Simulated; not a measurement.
# Charge state +3 of Ga_i (6-fold void) in Ga2O3 (R-3c), part 2 of 2

One charge state (+3) of a self-interstitial in Ga2O3 (R-3c), run in a cell of 80 host atoms with 1 Ga put in.

Plane-wave PAW DFT, PBEsol and r2SCAN; relaxation and single points of a defect supercell at fixed charge in a uniform background.

So far: Set-up; Relaxing the atoms, PBEsol.

## 3. Single point

Level of this step: plane-wave PAW DFT, PBEsol; single point of a charged defect supercell on the structure relaxed with PBEsol; PAW set soft_1.

Defect states can disperse in a cell of this size, so the energy is taken again at a 2×2×2 shifted mesh, on the relaxed structure. This run also reports how far each state near the gap is spread.

The sampling is now a 2×2×2 shifted mesh.

Input file qp3.point/input.yaml:

```yaml
crystal:
  checkpoint: "../qp3.relax.run"
  host: checkpoint
total_charge: 3
basis:
  ecutwfc: 420
  xc_grid: 2
hamiltonian:
  xc: pbesol
  pseudopotentials: { kind: paw, paw: { folder: soft_1 }, xc_functional: pbe }
kpoints:
  mp_grid: { grid: [2, 2, 2], shift: [0.5, 0.5, 0.5] }
scf:
  occupations: { method: fermi_dirac, width: 0.01 }
  max_iter: 80
output:
  forces: true
  eigenvalues: true
  charged_corrections:
    epsilon: [4.48, 4.48, 4.34]
    static_epsilon: [13.08, 13.08, 18.82]
    defect_position: [0.011448, 0.008816, 0.479736]
  eigenstates: { localisation: true }
  populations: true
  band_densities: [{ bands: [v1, v1] }, { bands: [c1, c1] }]
  write_density: true
  write_potential: true
  volumetric_format: npy
checkpoint:
  read: "../qp3.relax.run"
  write: "../qp3.point.run"
  compress: false
  write_wavefunctions: false
  write_every: 100000
```

Run with:

```sh
dft run input.yaml --threads 4 --pin off --max-ram 15073MiB --backend cpu --events-out ev --progress --plain --runs-dir out
```

Numbers of over 12 decimals in the logs are rounded to 6 here.

Output:

```text
[...]
crystal.checkpoint: the structure is that of <dir>, a `relax` run, at its step 6: its result, under pbesol at a charge of 3 e; 81 atoms read, 0 with a starting moment; crystal.structure_sha256 for this input is
[...]
Crystal: 81 atoms, lattice volume = 776.784 Å³
Basis set: ecut = 420 eV, 15215 PW (Γ), exchange–correlation on 144×144×144 points (8 copies of the dense FFT grid, shifted against one another)
Bands: 438, of which v1, the nominal top of the filled ones, is band 357 counted from 1 (356 counted from 0)
Symmetry: 1 space group operations
[...]
k-points: 4 of 8 (time reversal used)
[...]
Stability of the state it starts from, as read at its close in the unpolarized treatment: not read negative (Ritz values of 1 − χ₀K, real part plus size of imaginary part, from 0.97 to 1.5, by its mixing steps under no symmetry)
[...]
iter 1 solved again at ethr=7.61e-7 eV; its pass at ethr=3.10e-3 eV (dr2=5.43e-3 eV) is discarded
[...]
SCF iter   6: F=-150510.413785 eV  HF=-150510.413785 eV  |F-HF|=1.61e-8  |Δ(HF+E_count)|=   7.77e-7  Δρ=3.10e-6  dr2=9.44e-8  ethr=1.40e-11  ⟨swp⟩=6.0  Hψ=11833  notcnv=0
SCF 1 converged in 6 iterations: F = -150510.413785 eV  dr2 = 9.44e-8
[...]
SCF converged after 6 iterations
Free energy (F): -150510.413785 eV
[...]
Internal energy: -150510.413785 eV  (E = F + TS)
E sigma→0 (E₀):  -150510.413785 eV
Fermi energy:    10.708770 eV
[...]
--- Forces (eV/Å), atoms counted from 1 ---
  atom   1  Ga     0.00335124    -0.00177575    -0.00358493
  atom   2  Ga     0.00180477    -0.00622587     0.00584273
  [... 1 atom left out ...]
  atom   4  Ga     0.00110413     0.00329744    -0.00558692
  [... 1 atom left out ...]
  atom   6  O      0.03410143    -0.00161363     0.00418718
  [... 6 atoms left out ...]
  atom  13  Ga     0.00069721    -0.00029386     0.00287484
  [... 14 atoms left out ...]
  atom  28  O      0.01539091    -0.03062546    -0.00364878
  [... 8 atoms left out ...]
  atom  37  O     -0.02071961    -0.02813861     0.00434979
  [... 11 atoms left out ...]
  atom  49  O      0.01992332     0.02886739    -0.00455609
  [... 5 atoms left out ...]
  atom  55  O     -0.01508970     0.03116600     0.00306983
  [... 5 atoms left out ...]
  atom  61  Ga    -0.00103577     0.00023373    -0.00227008
  [... 18 atoms left out ...]
  atom  80  O     -0.03386717     0.00316360    -0.00266872
  atom  81  Ga    -0.00008265     0.00144360    -0.00065142
  max |Σ_I F_I| component: 8.33e-7 eV/Å
[...]
F Makov-Payne    = n/a  (the rows are of the electrons' constant alone; dft place-levels tells what screens the charge)
[...]
--- Band table (eV) ---
[...]
[... further k-points left out ...]
--- Löwdin populations: 81 sites ---
  site symbol       q [e]
     0     Ga     11.9491
     1     Ga     11.9453
  [... 1 atom left out ...]
     3     Ga     11.9503
  [... 1 atom left out ...]
     5      O      6.6209
  [... 6 atoms left out ...]
    12     Ga     11.9698
  [... 14 atoms left out ...]
    27      O      6.6209
  [... 8 atoms left out ...]
    36      O      6.6209
  [... 11 atoms left out ...]
    48      O      6.6209
  [... 5 atoms left out ...]
    54      O      6.6209
  [... 5 atoms left out ...]
    60     Ga     11.9698
  [... 18 atoms left out ...]
    79      O      6.6209
    80     Ga     11.9982
  spilling = 0.002388 (of n_electrons = 714.000000)
--- Band densities, each state counted as filled ---
  window                                       electrons  max residual (eV)  cut levels
  bands: [v1, v1]                               2.000000             1.3e-9           1
  bands: [c1, c1]                               2.000000             5.0e-5           0
```

Wall time 2.4 min (4 threads of Arm Neoverse V1, shared host); peak memory 5.9 GiB; 9.4 min of CPU time.

In the SCF lines HF is the Harris–Foulkes energy and dr2 the Hartree energy of the density residual, in eV; the loop may stop once dr2 is under the threshold and the program's other checks hold. Hψ counts applications of the Hamiltonian.

Under PBEsol at a 2×2×2 shifted mesh the largest force component on this structure is 0.03 eV/Å.

From eigenstates.tsv, first k-point; energies on the run's zero. The participation number counts the atoms that a state is spread over, of 81; bands count from 0.

```tsv
spin	band	energy (eV)	occupation	participation	largest share on	share
both	351	8.986	2.00	35.7	O58	0.05
both	352	9.053	2.00	42.4	O10	0.04
both	353	9.055	2.00	32.1	O9	0.08
both	354	9.055	2.00	32.2	O26	0.08
both	355	9.089	2.00	24.7	O38	0.10
both	356	9.089	2.00	24.6	O26	0.12
both	357	12.272	0.00	80.0	Ga14	0.02
both	358	14.092	0.00	78.6	Ga62	0.02
both	359	15.071	0.00	41.5	Ga62	0.06
both	360	15.254	0.00	61.5	Ga81	0.03
both	361	15.263	0.00	57.7	Ga72	0.04
```

Under PBEsol at the first k-point of a 2×2×2 shifted mesh, the highest filled state is spread over 25 of 81 atoms, and the lowest empty one, 3.18 eV above it, is spread over 80 of 81 atoms.

Löwdin populations of the atoms near the centre, and their excess over far atoms of the same element, which can also hold differences between inequivalent host sites (the log counts sites from 0):

```tsv
atom	distance from the centre (Å)	electrons	excess
Ga81	0.17	11.998	0.052
O6	1.85	6.621	-0.005
O49	1.85	6.621	-0.005
O28	1.96	6.621	-0.005
O55	1.99	6.621	-0.005
O37	2.09	6.621	-0.005
O80	2.10	6.621	-0.005
Ga61	2.43	11.970	0.024
```

Smooth density of the highest filled band in the ab plane at fractional z = 0.480, through the centre, with atoms of Ga and O within 0.45 Å of it.

Ten steps, logarithmic in the rise over the least value, from '0' (0.00 × 1e-2 Å⁻³) to '9' (3.50 × 1e-2 Å⁻³), each cell a mean:
```
110012210000000000133211000000
000001110001210000012211001000
011100000001220133210001101000
134431000222110246641001221100
136773101355420137984101345310
014664201367641125996310256631
001222100247752013687410146752
100000000024553101345310025763
100000000001222100011100001343
001111000100000000100001210011
012332210110000001221001232100
013554221111000001233210122210
001456521001100000134321001110
111135531002310000012321001210
244312220011220122211111001210
147852001233110135542000000000
136985202466420136884200122100
024796311479841025896310245420
002576410258962013676310146652
000234310025664100244310014542
000001110001233100001100001221
000000000000011000000000000000
100111000000000001110000000001
310012100000000001232110000001
```
Columns run along a (10.7 Å), rows up along b (10.7 Å). Atoms in or near the plane, at fractional coordinates: Ga at (0.43, 0.43), O at (0.12, 0.29), O at (0.38, 0.23), Ga at (0.43, 0.93), O at (0.12, 0.80), O at (0.37, 0.73), Ga at (0.93, 0.43), O at (0.63, 0.27), O at (0.62, 0.77), O at (0.88, 0.71), Ga at (0.00, 0.00).

Smooth density of the lowest empty band in the ab plane at fractional z = 0.480, through the centre, with atoms of Ga and O within 0.45 Å of it.

Ten even steps from '_' (-0.018 Å⁻³) to '@' (0.051 Å⁻³), each cell a mean:
```
::::----::::::::--------------::::::::::::::::--------------
--------::::::::::------------::::::::::::::::::------====--
::::::::::::::::::::----------::::::::::::::::::------====--
::--++==::::::::::::::--------::::--::::::::::::::::--------
::--##@@++::::::::::----::----::--==++==::::::::::::::::----
--::--++++--::::::::==++==::::::::--**##==::::::::--++==::::
----::::----::::--::--====--::::::::--====::::::::--==++--::
::------::::::::::::::::----::::----::::::::::::::::::----::
::----------::::::::::::::::::::--------::::::::::::::::::::
::------------::::::::::::::::::--------::::::::::::::::::::
::::::::::::::::::::::::::::::::::----::::::::::::::::::::::
::::::::::::::::::::::----::::::::::::::::::::::::::::::::::
::::::::::::::::::------------::::::::::::::::::------------
::::::::::::::::::::------------::::::::::::::::------------
::::::::::::::::::::::----------::::::::::::::::------------
::::----::::::::::::::::--------::----::::::::::::::--------
--::++##++--::::::::----::::--::::==++++--::----::::::::----
--::--**##==::::::::--==----::::::--++%%++--::--::::----::::
::--::------::::::::::------::::::::--==++--::::::::--====::
::------::::::::::::::::::::::::------::::::::::::::::----::
::----------::::::::::::::::::::--------::::::::::::::::::::
--------------::::::::::::::::::------------::::::::--------
------::::::------::::::::::::::::------------::::::--------
__::--::::::::::--------::::::::::::::::::::::----::------::
```
Columns run along a (10.7 Å), rows up along b (10.7 Å). Atoms in or near the plane, at fractional coordinates: Ga at (0.43, 0.43), O at (0.12, 0.29), O at (0.38, 0.23), Ga at (0.43, 0.93), O at (0.12, 0.80), O at (0.37, 0.73), Ga at (0.93, 0.43), O at (0.63, 0.27), O at (0.62, 0.77), O at (0.88, 0.71), Ga at (0.00, 0.00).

Electrostatic potential energy in the ab plane at fractional z = 0.480, through the centre, with atoms of Ga and O within 0.45 Å of it. With pseudopotentials it is smooth inside the atoms' cores, unlike the true potential.

Values in eV, 13 rows by 16 columns, each cell a mean:
```
 11   5   9  12  11   3  10   7  14  15  14  12   8   2   3   3
  5  -2  10  13  14   7  10   9   7  11  14  14  11   4  10   3
  5 -22 -14  11  12  -1  -3   5   5 -20 -11  11  12   2  -2   4
 10   3  -6  10  12   3 -18   3  10  -1 -16   5  12   0 -21   1
  6   1   6  13  14  14  13  12   6   1   6  13  14  14   9   9
 12   4   1   9  13  13  14  15  12   4   1  10  13  13  14  15
 15  14  11  10  10   3   6  10  14  14  10  10  10   3   6  10
 11  15  15  14  13   5  15   8  10  15  15  14  12   5  15   7
  3 -15  -2  13  13   8   4   4   5  -7   3  13  13  11   6   4
 10  -7 -22   4  11  -2 -18   5  10 -11 -23   3  11   6  -9   7
 10   5   4  11  13  13   1   5   7   5   2  10  13  11  -3   2
  6   5   2   9  13  14  15  15   8   1   2  12  14  13   6   5
 13   5   8  10  11   8  10  14  14   9   4   9  12  11   5  13
```
Columns run along a (10.7 Å; values clipped at the 3rd and 97th percentile), rows up along b (10.7 Å). Atoms in or near the plane, at fractional coordinates: Ga at (0.43, 0.43), O at (0.12, 0.29), O at (0.38, 0.23), Ga at (0.43, 0.93), O at (0.12, 0.80), O at (0.37, 0.73), Ga at (0.93, 0.43), O at (0.63, 0.27), O at (0.62, 0.77), O at (0.88, 0.71), Ga at (0.00, 0.00).

## 4. Single point, r2SCAN

r2SCAN on the same structure is run to see how far the result rests on the functional, though not on the errors that semilocal functionals share; the sampling changes too, to one point at (¼, ¼, ¼), so differences hold both changes.

The sampling is now one point at (¼, ¼, ¼).

Input file qp3.r2scan/input.yaml:

```yaml
crystal:
  checkpoint: "../qp3.relax.run"
  host: checkpoint
total_charge: 3
basis:
  ecutwfc: 500
  xc_grid: 2
hamiltonian:
  xc: r2scan
  pseudopotentials: { kind: paw, paw: { folder: soft_1 } }
kpoints:
  mp_grid: { grid: [1, 1, 1], shift: [0.25, 0.25, 0.25] }
scf:
  occupations: { method: fermi_dirac, width: 0.01 }
  max_iter: 80
output:
  forces: true
  eigenvalues: true
  charged_corrections:
    epsilon: [4.48, 4.48, 4.34]
    static_epsilon: [13.08, 13.08, 18.82]
    defect_position: [0.011448, 0.008816, 0.479736]
checkpoint:
  write: "../qp3.r2scan.run"
  compress: false
  write_wavefunctions: false
  write_every: 100000
```

Output:

```text
[...]
Crystal: 81 atoms, lattice volume = 776.784 Å³
Basis set: ecut = 500 eV, 19749 PW (Γ), exchange–correlation on 160×160×160 points (8 copies of the dense FFT grid, shifted against one another)
Bands: 438, of which v1, the nominal top of the filled ones, is band 357 counted from 1 (356 counted from 0)
Symmetry: 1 space group operations
[...]
k-points: 1
[...]
SCF iter   1: F=—  HF=-152466.859027 eV  |F-HF|=—  |Δ(HF+E_count)|=         —  Δρ=1.51e-1  dr2=7.89e1  dr2_τ=4.66e0  ethr=3.10e-3  ⟨swp⟩=6.0  Hψ=1565  notcnv=0
[...]
SCF iter   3: F=—  HF=-152444.503123 eV  |F-HF|=—  |Δ(HF+E_count)|=    4.32e0  Δρ=1.78e-2  dr2=1.58e0  dr2_τ=5.12e-2  ethr=2.40e-3  ⟨swp⟩=4.0  Hψ=725  notcnv=0  defer=49
[...]
Fermi energy:    10.769790 eV
[...]
--- Forces (eV/Å), atoms counted from 1 ---
  atom   1  Ga    -0.00410410     0.00753449    -0.04327040
  atom   2  Ga     0.00090543     0.01436290     0.02362382
  [... 1 atom left out ...]
  atom   4  Ga     0.00212074     0.07126303     0.00077917
  [... 1 atom left out ...]
  atom   6  O     -0.10441556    -0.08015384    -0.05062866
  [... 6 atoms left out ...]
  atom  13  Ga     0.00069447    -0.00026719     0.06798238
  [... 14 atoms left out ...]
  atom  28  O     -0.12199147     0.04994307     0.05117419
  [... 8 atoms left out ...]
  atom  37  O     -0.01973147     0.13109708    -0.05072386
  [... 11 atoms left out ...]
  atom  49  O      0.01882690    -0.13039563     0.05036249
  [... 5 atoms left out ...]
  atom  55  O      0.12244746    -0.04946544    -0.05185922
  [... 5 atoms left out ...]
  atom  61  Ga    -0.00106987     0.00019825    -0.06733869
  [... 18 atoms left out ...]
  atom  80  O      0.10450261     0.08194423     0.05238956
  atom  81  Ga    -0.00003930     0.00154864    -0.00067177
  max |Σ_I F_I| component: 1.38e-4 eV/Å
[...]
--- Band table (eV) ---
[...]
[key lines of the parts left out:]
SCF converged after 11 iterations
Free energy (F): -152443.992951 eV
```

Wall time 62 s (4 threads); peak memory 2.6 GiB.

Under r2SCAN at one point at (¼, ¼, ¼) the largest force component on this structure is 0.13 eV/Å, so it isn't at rest in these settings. Filled and empty levels lie 3.91 eV apart, against 3.18 eV under PBEsol at the same k-points.

From the caveats of place-levels on the PBEsol run of this state at a 2×2×2 shifted mesh, each cut to its opening words:

- charge +3: it parts from the run at its places by a charge that spreads by about 3.2 Å along one vector (1.4 Å or more is wide), by its potential at epsilon [4.48, 4.48, [...]
- charge +3: its sublattices stand up to 0.0181 Å off the host's, which by the two runs' forces adds about -0.01 eV to its energy against the host's, and moves the band [...]
- charge +3: its displacements don't fall off away from the defect: farther atoms stand 0.038 Å off the host's places

## 5. Summary of results

| Item | Value |
| --- | --- |
| charge | +3 |
| total moment | none, the run has no spin polarisation |
| energy gained in the first finished relaxation of this state as set up | 9.58 eV, from the start as set up |
| largest displacement from the places given at the start (PBEsol) | 0.48 Å |
| neighbours of Ga81 (PBEsol) | O 1.97, O 1.97, O 1.97, O 1.97, O 1.97, O 1.97 Å |
| highest filled state at the first k-point | spread over 25 of 81 atoms |
| lowest empty state at the first k-point | 3.18 eV above it, spread over 80 of 81 atoms |

At charge +3 the cell relaxes by 9.58 eV from its start (a figure that depends in part on that start) in its first finished relaxation; after the last one (PBEsol) atoms stand up to 0.48 Å from the places given at the start; at the first k-point the highest filled state is spread over 25 of 81 atoms and the lowest empty one lies 3.18 eV above it. place-levels (PBEsol) holds charge +3 at 0 μB, and puts (+3/+2) at 2.71 eV (with band filling) (no change of the lowest state) above the valence top, with a gap of 2.70 eV. The energy fell by 9.582 eV from the randomly displaced start; against the sites as typed, Ga61 ends farthest off, by 0.48 Å, once the mean shift is taken out. Against a neutral run at the same places, place-levels reads the difference in charge as wide (3.22 Å where it is widest against the cell, wide from 1.43 Å); the carrier so read can be that of either run. Limits: PBEsol makes the gap too small and tends to spread out bound carriers.

[Logs are printed without paths, hosts, clocks, repeated set-up lines and the standing remarks that a program may print on its own settings, such as how far it seeks lower states.]

[Hosts, paths, dates, database ids (printed as entryN), source tags and the programs' standing remarks are cut or masked in the printed files.]

[A defect's name tells the site on which it was built; relaxed atoms can leave that site.]

[For some hosts the program warned that the k-mesh of the response run may be too coarse for force constants and the static dielectric constant; such warnings are not shown here.]
